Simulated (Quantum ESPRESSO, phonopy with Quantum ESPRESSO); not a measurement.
# CaO (Lime): two roads to the force constants, part 2 of 4

Do displaced supercells give the phonons of CaO (Lime) that linear response gives?

Quantum ESPRESSO 7.5; DFT LDA, scalar-relativistic, plane waves, PseudoDojo norm-conserving pseudopotentials.

So far. Step 2 (A probe with smearing): A gap of 3.5 eV opens on this mesh, so the crystal is taken as an insulator; the start stands at -7.6 GPa. Step 4 (Self-consistent run for the response): The cell stands at -0.029 GPa, close enough for phonons. The relaxed cell has a = 4.704 Å (conventional setting).

### 5. Phonons on a q mesh

Linear response treats each wavevector in the unit cell, with no supercell; the 2×2×2 mesh fixes the range of the force constants to be had.

Input file ph.in:

```
phonons
 &inputph
    prefix='x',
    outdir='./tmp',
    fildyn='x.dyn',
    tr2_ph=1.0d-18,
    epsil=.true.,
    ldisp=.true.,
    nq1=2,
    nq2=2,
    nq3=2,
 /
```

Started as:

```sh
$ OMP_NUM_THREADS=1 mpirun -n 4 ph.x -nk 4 -in ph.in > ph.out
```

Numbers of over 12 decimals in the logs are rounded to 6 here.

The program printed:

```text
[banners, grids, parts of the stress and lines that vanish by symmetry left out]
[banner, memory and clock lines left out]
Program PHONON v.7.5

     ./tmp/x.save/

     IMPORTANT: XC functional enforced from input :
     Exchange-correlation= PW
                           (   1   4   0   0   0   0   0)
     Any further DFT definition will be discarded
     Please, verify this is what you really want

     G-vector sticks info

     Reading collected, re-writing distributed wavefunctions in ./tmp/

     Dynamical matrices for ( 2, 2, 2)  uniform grid of q-points
     (   3 q-points):
       N         xq(1)         xq(2)         xq(3)
       1   0.000000000   0.000000000   0.000000000
       2   0.353553391  -0.353553391   0.353553391
       3   0.000000000  -0.707106781   0.000000000

     Number and degeneracy of irreps per q-point
       N         xq(1)         xq(2)         xq(3)   N irreps
       1   0.000000000   0.000000000   0.000000000       2
        3   3
       2   0.353553391  -0.353553391   0.353553391       4
        1   2   1   2
       3   0.000000000  -0.707106781   0.000000000       4
        1   1   2   2

     Calculation of q =    0.0000000   0.0000000   0.0000000

     phonons

     bravais-lattice index     =            0
     lattice parameter (alat)  =       6.2858  a.u.
     unit-cell volume          =     175.6196 (a.u.)^3
     number of atoms/cell      =            2
     number of atomic types    =            2
     kinetic-energy cut-off    =      84.0000  Ry
     charge density cut-off    =     336.0000  Ry
     convergence threshold     =      1.0E-18
     beta                      =       0.7000
     number of iterations used =            4
     Exchange-correlation= PW
                           (   1   4   0   0   0   0   0)

     celldm(1)=    6.28583  celldm(2)=    0.00000  celldm(3)=    0.00000
     celldm(4)=    0.00000  celldm(5)=    0.00000  celldm(6)=    0.00000

     crystal axes: (cart. coord. in units of alat)
               a(1) = ( -0.7071  0.0000  0.7071 )
               a(2) = (  0.0000  0.7071  0.7071 )
               a(3) = ( -0.7071  0.7071  0.0000 )

     reciprocal axes: (cart. coord. in units 2 pi/alat)
               b(1) = ( -0.7071 -0.7071  0.7071 )
               b(2) = (  0.7071  0.7071  0.7071 )
               b(3) = ( -0.7071  0.7071 -0.7071 )

     Atoms inside the unit cell:

     Cartesian axes

     site n.  atom      mass           positions (alat units)
        1  Ca     40.0780   tau(    1) = (    0.00000    0.00000    0.00000  )
        2  O      15.9990   tau(    2) = (   -0.70711    0.70711    0.70711  )

     Computing dynamical matrix for
                    q = (   0.0000000   0.0000000   0.0000000 )

     49 Sym.Ops. (with q -> -q+G )

     G cutoff =  336.2829  (  18197 G-vectors)     FFT grid: ( 40, 40, 40)
     number of k points=    29

     PseudoPot. # 1 for Ca read from file:
     ./pseudo/Ca.upf
     Pseudo is Norm-conserving + core correction, Zval = 10.0

     PseudoPot. # 2 for O  read from file:
     ./pseudo/O.upf
     Pseudo is Norm-conserving + core correction, Zval =  6.0

     Mode symmetry, O_h (m-3m)  point group:

     Electric field:
     Dielectric constant
     Born effective charges in two ways

     Atomic displacements:
     There are    2 irreducible representations

     Representation     1      3 modes -  To be done

     Representation     2      3 modes -  To be done

     Alpha used in Ewald sum =   2.8000

     Electric Fields Calculation

      iter #   1   av.it.:   7.1
      thresh= 1.000E-02 alpha_mix =  0.700 |ddv_scf|^2 =  3.671E-08

      [... iterations left out ...]
      iter #   8   av.it.:  12.4
      thresh= 3.638E-10 alpha_mix =  0.700 |ddv_scf|^2 =  2.028E-20

     End of electric fields calculation

          Dielectric constant in cartesian axis

          (       3.869322068       0.000000000      -0.000000000 )
          (       0.000000000       3.869322068      -0.000000000 )
          (      -0.000000000       0.000000000       3.869322068 )

          Effective charges (d Force / dE) in cartesian axis without acoustic sum rule applied (asr)

           atom    1  Ca    Mean Z*:        2.37862
      Ex  (        2.37862       -0.00000       -0.00000 )
      Ey  (       -0.00000        2.37862       -0.00000 )
      Ez  (        0.00000       -0.00000        2.37862 )
           atom    2  O     Mean Z*:       -2.37853
      Ex  (       -2.37853        0.00000       -0.00000 )
      Ey  (       -0.00000       -2.37853        0.00000 )
      Ez  (       -0.00000        0.00000       -2.37853 )

          Effective charges Sum: Mean:        0.00009
              0.00009       -0.00000       -0.00000
              0.00000        0.00009        0.00000
             -0.00000        0.00000        0.00009

          Effective charges (d Force / dE) in cartesian axis with asr applied:
           atom    1  Ca    Mean Z*:        2.37857
      E*x (        2.37857       -0.00000        0.00000 )
      E*y (       -0.00000        2.37857       -0.00000 )
      E*z (        0.00000       -0.00000        2.37857 )
           atom    2  O     Mean Z*:       -2.37857
      E*x (       -2.37857        0.00000       -0.00000 )
      E*y (        0.00000       -2.37857        0.00000 )
      E*z (       -0.00000        0.00000       -2.37857 )

     Representation #   1 modes #   1   2   3

     Self-consistent Calculation

      iter #   1   av.it.:   7.5
      thresh= 1.000E-02 alpha_mix =  0.700 |ddv_scf|^2 =  7.593E-07

      [... iterations left out ...]
      iter #   8   av.it.:  12.7
      thresh= 5.055E-10 alpha_mix =  0.700 |ddv_scf|^2 =  3.827E-20

     End of self-consistent calculation

     Convergence has been achieved

     Representation #   2 modes #   4   5   6

     Self-consistent Calculation

      iter #   1   av.it.:   7.7
      thresh= 1.000E-02 alpha_mix =  0.700 |ddv_scf|^2 =  1.404E-06

      [... iterations left out ...]
      iter #   8   av.it.:  12.7
      thresh= 1.080E-10 alpha_mix =  0.700 |ddv_scf|^2 =  5.446E-20

     End of self-consistent calculation

     Convergence has been achieved

     Number of q in the star =    1
     List of q in the star:
          1   0.000000000   0.000000000   0.000000000

          Dielectric constant in cartesian axis

          (       3.869322068       0.000000000      -0.000000000 )
          (       0.000000000       3.869322068      -0.000000000 )
          (      -0.000000000       0.000000000       3.869322068 )

          Effective charges (d Force / dE) in cartesian axis without acoustic sum rule applied (asr)

           atom    1  Ca    Mean Z*:        2.37862
      Ex  (        2.37862       -0.00000       -0.00000 )
      Ey  (       -0.00000        2.37862       -0.00000 )
      Ez  (        0.00000       -0.00000        2.37862 )
           atom    2  O     Mean Z*:       -2.37853
      Ex  (       -2.37853        0.00000       -0.00000 )
      Ey  (       -0.00000       -2.37853        0.00000 )
      Ez  (       -0.00000        0.00000       -2.37853 )

          Effective charges Sum: Mean:        0.00009
              0.00009       -0.00000       -0.00000
              0.00000        0.00009        0.00000
             -0.00000        0.00000        0.00009

          Effective charges (d Force / dE) in cartesian axis with asr applied:
           atom    1  Ca    Mean Z*:        2.37857
      E*x (        2.37857       -0.00000        0.00000 )
      E*y (       -0.00000        2.37857       -0.00000 )
      E*z (        0.00000       -0.00000        2.37857 )
           atom    2  O     Mean Z*:       -2.37857
      E*x (       -2.37857        0.00000       -0.00000 )
      E*y (        0.00000       -2.37857        0.00000 )
      E*z (       -0.00000        0.00000       -2.37857 )

          Effective charges (d P / du) in cartesian axis

           atom      1Ca
      Px  (        2.37862       -0.00000        0.00000 )
      Py  (       -0.00000        2.37862       -0.00000 )
      Pz  (        0.00000       -0.00000        2.37862 )
           atom      2O
      Px  (       -2.37853        0.00000        0.00000 )
      Py  (        0.00000       -2.37853       -0.00000 )
      Pz  (        0.00000       -0.00000       -2.37853 )

     Diagonalizing the dynamical matrix

     q = (    0.000000000   0.000000000   0.000000000 )

 **************************************************************************
     freq (    1) =      -0.006471 [THz] =      -0.215833 [cm-1]
     freq (    2) =      -0.006471 [THz] =      -0.215833 [cm-1]
     freq (    3) =      -0.006471 [THz] =      -0.215833 [cm-1]
     freq (    4) =       8.721085 [THz] =     290.904094 [cm-1]
     freq (    5) =       8.721085 [THz] =     290.904094 [cm-1]
     freq (    6) =       8.721085 [THz] =     290.904094 [cm-1]
 **************************************************************************

     Mode symmetry, O_h (m-3m)  point group:

     freq (   1-   3) =         -0.2  [cm-1]   --> T_1u G_15  G_4- I
     freq (   4-   6) =        290.9  [cm-1]   --> T_1u G_15  G_4- I

     Calculation of q =    0.3535534  -0.3535534   0.3535534
     [... set-up and bands at k+q left out ...]

     Mode symmetry, D_3d (-3m)  point group:

     Atomic displacements:
     There are    4 irreducible representations

     Representation     1      1 modes -  To be done

     Representation     2      2 modes -  To be done

     Representation     3      1 modes -  To be done

     Representation     4      2 modes -  To be done

     Message from routine init_vloc:
     Interpolation table for Vloc re-allocated

     Alpha used in Ewald sum =   2.8000

     Representation #   1 mode #   1

     Self-consistent Calculation

      iter #   1   av.it.:   7.8
      thresh= 1.000E-02 alpha_mix =  0.700 |ddv_scf|^2 =  1.016E-04

      [... iterations left out ...]
      iter #   9   av.it.:  11.6
      thresh= 2.081E-10 alpha_mix =  0.700 |ddv_scf|^2 =  6.837E-21

     End of self-consistent calculation

     Convergence has been achieved

     Representation #   2 modes #   2   3

     Self-consistent Calculation

[...]
[... iterations left out ...]
[...]
End of self-consistent calculation

     Convergence has been achieved

     Representation #   3 mode #   4

     Self-consistent Calculation

[...]
[... iterations left out ...]
[...]
End of self-consistent calculation

     Convergence has been achieved

     Representation #   4 modes #   5   6

     Self-consistent Calculation

[...]
[... iterations left out ...]
[...]
End of self-consistent calculation

     Convergence has been achieved

     Number of q in the star =    4
     List of q in the star:
          1   0.353553391  -0.353553391   0.353553391
          2   0.353553391   0.353553391  -0.353553391
          3  -0.353553391  -0.353553391  -0.353553391
          4   0.353553391  -0.353553391  -0.353553391

     Diagonalizing the dynamical matrix

     q = (    0.353553391  -0.353553391   0.353553391 )

 **************************************************************************
     freq (    1) =       5.686220 [THz] =     189.671872 [cm-1]
     freq (    2) =       5.686220 [THz] =     189.671872 [cm-1]
     freq (    3) =       9.732511 [THz] =     324.641634 [cm-1]
     freq (    4) =       9.732511 [THz] =     324.641634 [cm-1]
     freq (    5) =      11.510085 [THz] =     383.935110 [cm-1]
     freq (    6) =      14.612887 [THz] =     487.433436 [cm-1]
 **************************************************************************

     Mode symmetry, D_3d (-3m)  point group:

     freq (   1-   2) =        189.7  [cm-1]   --> E_u  L_3'
     freq (   3-   4) =        324.6  [cm-1]   --> E_g  L_3
     freq (   5-   5) =        383.9  [cm-1]   --> A_2u L_2'
     freq (   6-   6) =        487.4  [cm-1]   --> A_1g L_1

     Calculation of q =    0.0000000  -0.7071068   0.0000000
     [... set-up and bands at k+q left out ...]

     Mode symmetry, D_4h(4/mmm) point group:

     Atomic displacements:
     There are    4 irreducible representations

     Representation     1      1 modes -  To be done

     Representation     2      1 modes -  To be done

     Representation     3      2 modes -  To be done

     Representation     4      2 modes -  To be done

     Alpha used in Ewald sum =   2.8000

     Representation #   1 mode #   1

     Self-consistent Calculation

[...]
[... iterations left out ...]
[...]
End of self-consistent calculation

     Convergence has been achieved

     Representation #   2 mode #   2

     Self-consistent Calculation

[...]
[... iterations left out ...]
[...]
End of self-consistent calculation

     Convergence has been achieved

     Representation #   3 modes #   3   4

     Self-consistent Calculation

      iter #   1   av.it.:   7.6
      thresh= 1.000E-02 alpha_mix =  0.700 |ddv_scf|^2 =  2.925E-06

      [... iterations left out ...]
      iter #   8   av.it.:  11.9
      thresh= 1.299E-09 alpha_mix =  0.700 |ddv_scf|^2 =  1.211E-19

     End of self-consistent calculation

     Convergence has been achieved

     Representation #   4 modes #   5   6

     Self-consistent Calculation

      iter #   1   av.it.:   7.9
      thresh= 1.000E-02 alpha_mix =  0.700 |ddv_scf|^2 =  5.585E-06

      [... iterations left out ...]
      iter #   8   av.it.:  12.3
      thresh= 5.685E-10 alpha_mix =  0.700 |ddv_scf|^2 =  1.771E-19

     End of self-consistent calculation

     Convergence has been achieved

     Number of q in the star =    3
     List of q in the star:
          1   0.000000000  -0.707106781   0.000000000
          2  -0.707106781   0.000000000  -0.000000000
          3  -0.000000000  -0.000000000   0.707106781

     Diagonalizing the dynamical matrix

     q = (    0.000000000  -0.707106781   0.000000000 )

 **************************************************************************
     freq (    1) =       6.155336 [THz] =     205.319895 [cm-1]
     freq (    2) =       6.155336 [THz] =     205.319895 [cm-1]
     freq (    3) =       9.352347 [THz] =     311.960709 [cm-1]
     freq (    4) =       9.430469 [THz] =     314.566586 [cm-1]
     freq (    5) =       9.430469 [THz] =     314.566586 [cm-1]
     freq (    6) =      11.795990 [THz] =     393.471863 [cm-1]
 **************************************************************************

     Mode symmetry, D_4h(4/mmm) point group:

     freq (   1-   2) =        205.3  [cm-1]   --> E_u  X_5' M_5'
     freq (   3-   3) =        312.0  [cm-1]   --> A_2u X_4' M_4'
     freq (   4-   5) =        314.6  [cm-1]   --> E_u  X_5' M_5'
     freq (   6-   6) =        393.5  [cm-1]   --> A_2u X_4' M_4'
```

It took 5 min on 4 MPI ranks of Arm Neoverse V1, shared host.

This step gave:

| Item | Value |
| --- | --- |
| miss of the charge sum rule | 9.00e-5 e |
| largest acoustic frequency at the zone centre before the sum rule | -0.22 cm⁻¹ |
| highest optical zone-centre mode (no LO-TO term) | 290.9 cm⁻¹ |
| lowest optical zone-centre mode | 290.9 cm⁻¹ |
| mean high-frequency dielectric constant | 3.869 |
| largest Born charge in size (third of the trace) | 2.379 e |
| lowest mode on the q mesh (acoustic ones at the zone centre apart) | 189.7 cm⁻¹ |

Frequencies (cm⁻¹) at each irreducible wavevector; negative means imaginary. Frequencies by wavevector:

```tsv
q (fractions)	star	mode 1	mode 2	mode 3	mode 4	mode 5	mode 6
0 0 0	1	-0.22	-0.22	-0.22	290.9	290.9	290.9
0 0 -0.5	4	189.7	189.7	324.6	324.6	383.9	487.4
0 -0.5 -0.5	3	205.3	205.3	312	314.6	314.6	393.5
```

Born charge (rows field, columns displacement), before the sum rule (e), principal values of the symmetric part by kind of site:

```tsv
atom	atoms with these values	low	middle	high	mean
Ca1	1	2.38	2.38	2.38	2.38
O2	1	-2.38	-2.38	-2.38	-2.38
```

In full for O2:

```
-2.38  0.00  0.00
 0.00 -2.38  0.00
 0.00  0.00 -2.38
```

High-frequency dielectric tensor:

```
3.87 0.00 0.00
0.00 3.87 0.00
0.00 0.00 3.87
```

The acoustic modes at Γ come out as far as 0.2 cm⁻¹ from zero, where they should vanish, a small numerical error; the Born charges miss their sum rule by 9.0e-5 e, which is good.

### 6. Force constants in real space

The dynamical matrices of the mesh are Fourier-transformed to force constants in real space, after the long-range dipole part is taken out.

Input file q2r.in:

```
 &input
    fildyn='x.dyn',
    zasr='simple',
    flfrc='x.fc',
 /
```

Started as:

```sh
$ q2r.x < q2r.in > q2r.out
```

The program printed:

```text
[banners, grids, parts of the stress and lines that vanish by symmetry left out]
[banner, memory and clock lines left out]
Program Q2R v.7.5

  reading grid info from file x.dyn0

  reading force constants from file x.dyn1
 macroscopic fields = T
   3.86932   0.00000  -0.00000
   0.00000   3.86932   0.00000
[...]
na=            1
[...]
na=            2
[...]
-0.00000  -2.37853   0.00000
  -0.00000   0.00000  -2.37853
  alpha Ewald:    1.000842
  nqs=            1
 q=   0.00000000  0.00000000  0.00000000
  reading force constants from file x.dyn2
  alpha Ewald:    1.000842
  nqs=            4
 q=   0.35355339 -0.35355339  0.35355339
[...]
reading force constants from file x.dyn3
  alpha Ewald:    1.000842
  nqs=            3
[...]
q=  -0.70710678  0.00000000 -0.00000000
 q=  -0.00000000 -0.00000000  0.70710678

      q-space grid ok, #points =    8

      fft-check warning: sum of imaginary terms = 4.759840E-09
```

It took 0.47 s on 1 thread.

### 7. Dispersion

From the force constants any wavevector is cheap; points of the mesh come back as solved, but for the sum rule and, in polar crystals, the LO-TO term at Γ; the rest is interpolation.

Input file matdyn.in:

```
 &input
    asr='simple',
    flfrc='x.fc',
    flfrq='x.freq',
    flvec='x.modes',
    q_in_band_form=.true.,
    q_in_cryst_coord=.true.,
 /
8
  0.0000000   0.0000000   0.0000000  12  ! GAMMA
  0.0000000   0.5000000   0.5000000  12  ! X
  0.0000000   0.6250000   0.3750000   1  ! U
 -0.3750000   0.3750000   0.0000000  12  ! K
  0.0000000   0.0000000   0.0000000  12  ! GAMMA
  0.0000000   0.5000000   0.0000000  12  ! L
 -0.2500000   0.5000000   0.2500000  12  ! W
  0.0000000   0.5000000   0.5000000   1  ! X
```

Started as:

```sh
$ matdyn.x -in matdyn.in > matdyn.out
```

The program printed:

```text
[banner, memory and clock lines left out]
Program MATDYN v.7.5

 mass for atomic type   1 not given; uses mass from file x.fc
 mass for atomic type   2 not given; uses mass from file x.fc
```

Run time: 0.5 s. Hardware: 1 thread.

This step gave:

```
lowest frequency on the path : 0 cm⁻¹
```

Matdyn.x, sum rule simple. Phonon branches along the path, in cm⁻¹:

```tsv
point	branch 1	branch 2	branch 3	branch 4	branch 5	branch 6
Γ	0	0	0	291	291	571
halfway	162	162	239	319	319	499
X	205	205	312	315	315	394
halfway	204	231	309	315	328	389
U	201	281	298	314	363	378
jump to K	201	281	298	314	363	378
halfway	157	191	263	298	335	516
Γ	0	0	0	291	291	571
halfway	142	142	244	305	305	544
L	190	190	325	325	384	487
halfway	200	236	320	338	351	435
W	242	278	278	332	360	360
halfway	224	232	306	323	330	384
X	205	205	312	315	315	394
```

The phonon branches as a text plot (rows in cm⁻¹):

```
    559 |****                     **********
    536 |    *                   *          **
    512 |     *                 *             ***
    488 |      *               *                 ***
    464 |       *             *                     *
    440 |        *           *                       **
    417 |         **        *
    393 |           ***** **                     **    **     ***
    369 |                *****                  *  ***   *****
    345 |               **    ***              *     ****  ***
    321 |     ****************   **          ********************
    298 |*****    **    **** ****************           **  ***
    274 |       **       *  *   *            *          ****
    250 |      *        *    *              *          *  ****
    226 |              *      ** *                   ** **  ***
    202 |     *   ***********   * *        *      ******       **
    179 |    *  **           ***          *   ******
    155 |     **                ** *         *
    131 |   **                   **      * **
    107 |                         ***     *
     83 |  **                      *    **
     60 |  *                        *** *
     36 | *                          **
     12 |*                             *
         Γ           X  U|K            Γ         L        W     X
```

All branches are real along the path.

(Part 2 of 4 ends here.)

[Host names and launcher messages were left out of these logs when they were recorded.]

[Logs are printed without paths, hosts, clocks, repeated set-up lines and the standing remarks that a program may print on its own settings, such as how far it seeks lower states.]

[Hosts, paths, dates, database ids (printed as entryN), source tags and the programs' standing remarks are cut or masked in the printed files.]
